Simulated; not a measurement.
## ZnAu (Pm-3m): heat capacity C_V against temperature, fitted and tested on a withheld row

System: ZnAu (Pm-3m), 1 Zn and 1 Au in the cell. Cell as run: a = 3.128, b = 3.128, c = 3.128 Å, angles 90.0, 90.0, 90.0°, 2 atoms. From the study “ZnAu (Pm-3m): phonons and vibrational spectra”.

Method: DFT PBEsol, scalar-relativistic, plane waves, PAW; PAW set soft_1. Settings shared by all rows: cutoff 420 eV, 16×16×16 k-mesh, 4×4×4 q-mesh, Methfessel-Paxton occupations, smearing width 0.2 eV, PAW set soft 1. The program's warnings: eigensolver not converged and vibrations at or below zero. No mode is imaginary at the 10 irreducible wavevectors solved, but between them the interpolated path dips to 3.1i cm⁻¹, so stability is not settled. The phonon runs are without spin polarisation, although the cell has an odd electron count. Spin-orbit coupling is left out, which can matter for the heavy elements here. A phonon run warned that its eigensolver left some bands unconverged in a pass. These are harmonic frequencies at zero temperature: anharmonic shifts, linewidths and thermal expansion are left out.

Harmonic thermodynamic functions per atom, from the density of states. Interpolated from a 4×4×4 q mesh.

The table, with one value held back:

| temperature (K) | heat capacity C_V (J/mol-atom/K) |
| --- | --- |
| 0 | 0.00 |
| 50 | 13.35 |
| 100 | 20.32 |
| 200 | 23.59 |
| 300 | 24.32 |
| 400 | 24.59 |
| 500 | ? |
| 600 | 24.78 |
| 700 | 24.82 |
| 800 | 24.85 |
| 900 | 24.87 |
| 1000 | 24.88 |

Q: Fit the rows given and predict the heat capacity C_V at temperature = 500 K.

**Law.** At high temperature the harmonic heat capacity approaches 3R as C_V = 3R (1 − Θ²/20T² + b/T⁴), a parabola in 1/T², with Θ the second-moment Debye temperature. Only rows above 0.85 × 3R are used. In symbols, C_V = c0 + c1 w + c2 w², w = 10⁴/T², with heat capacity C_V in J/mol-atom/K.

**Fit.** Least squares on 8 rows gives c0 = 24.9376, c1 = -5.6728 and c2 = 1.127.

| temperature (K) | w | computed | fit | computed − fit |
| --- | --- | --- | --- | --- |
| 200 | 0.25 | 23.59 | 23.590 | 0.000 |
| 300 | 0.11111 | 24.32 | 24.321 | -0.001 |
| 400 | 0.0625 | 24.59 | 24.587 | 0.003 |
| 600 | 0.027778 | 24.78 | 24.781 | -0.001 |
| 700 | 0.020408 | 24.82 | 24.822 | -0.002 |
| 800 | 0.015625 | 24.85 | 24.849 | 0.001 |
| 900 | 0.012346 | 24.87 | 24.868 | 0.002 |
| 1000 | 0.01 | 24.88 | 24.881 | -0.001 |

The intercept, 24.94, stands against 3R = 24.94 J/(mol K). From the linear term, Θ = √(−20 × 10⁴ c1 / c0) = 213 K.

**Prediction.** At temperature = 500 K, w = 0.04, so the law predicts 24.712 J/mol-atom/K. The computed value is 24.71 J/mol-atom/K, within one unit of its last digit of the prediction. The row lies between fitted rows, so this is an interpolation. The miss is of the size of the rounding of the printed values.

Run time: 12 min on 4 threads of Arm Neoverse V1, shared host (DFPT phonons, PBEsol, ZnAu, 2 atoms, k-mesh 16×16×16, cutoff 420 eV, q-mesh 4×4×4).

[Hosts, paths, dates, database ids (printed as entryN), source tags and the programs' standing remarks are cut or masked in the printed files.]
